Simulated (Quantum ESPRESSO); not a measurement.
Records of electronic-structure calculations.

## How BP (P6_3mc) screens a charge (Quantum ESPRESSO)

It takes space group P6_3mc (No. 186, hexagonal). The conventional cell has a = 3.180 Å, b = 3.180 Å, c = 5.275 Å, α = 90.00°, β = 90.00°, γ = 120.00°. B has 4 P at 1.95 to 1.97 Å nearest. P has 4 B at 1.95 to 1.97 Å nearest. Farther neighbours are not listed.

```
method                                            : Quantum ESPRESSO plane-wave DFT, PBEsol, GBRV 1.5 PBEsol potentials; DFPT dielectric tensors, Born charges and zone-centre modes of the host (and 1 further level or step)
program                                           : Quantum ESPRESSO 7.5
settings of one run                               : pp set GBRV 1.5 PBEsol, k points 8x8x4 Gamma-centred, cutoff 544.228 eV, 12 bands, potential files P: p_pbesol_v1.5.uspp.F.UPF, B: b_pbesol_v1.4.uspp.F.UPF, valence P: 5.0, B: 3.0 e, potential kinds P: us, B: us, cell from relaxed with Quantum ESPRESSO at this level in an earlier run
cost                                              : 2 runs, 1.9 min in all on 4 MPI ranks of Arm Neoverse V1, shared host (the runs of this entry)
electronic dielectric constant, mean              : 9.45
static dielectric constant, mean                  : 9.59
lowest optical mode                               : 209 cm⁻¹
highest optical mode without the long-range field : 808 cm⁻¹
```

The electrons alone screen by 9.45 on average and the ions raise this to 9.59, so the ions give 1 % of the static constant. All optical modes are real, so the cell is stable against zone-centre distortions; other wavevectors weren't tested.

[Logs are printed without paths, hosts, clocks, repeated set-up lines and the standing remarks that a program may print on its own settings, such as how far it seeks lower states.]

[Hosts, paths, dates, database ids (printed as entryN), source tags and the programs' standing remarks are cut or masked in the printed files.]
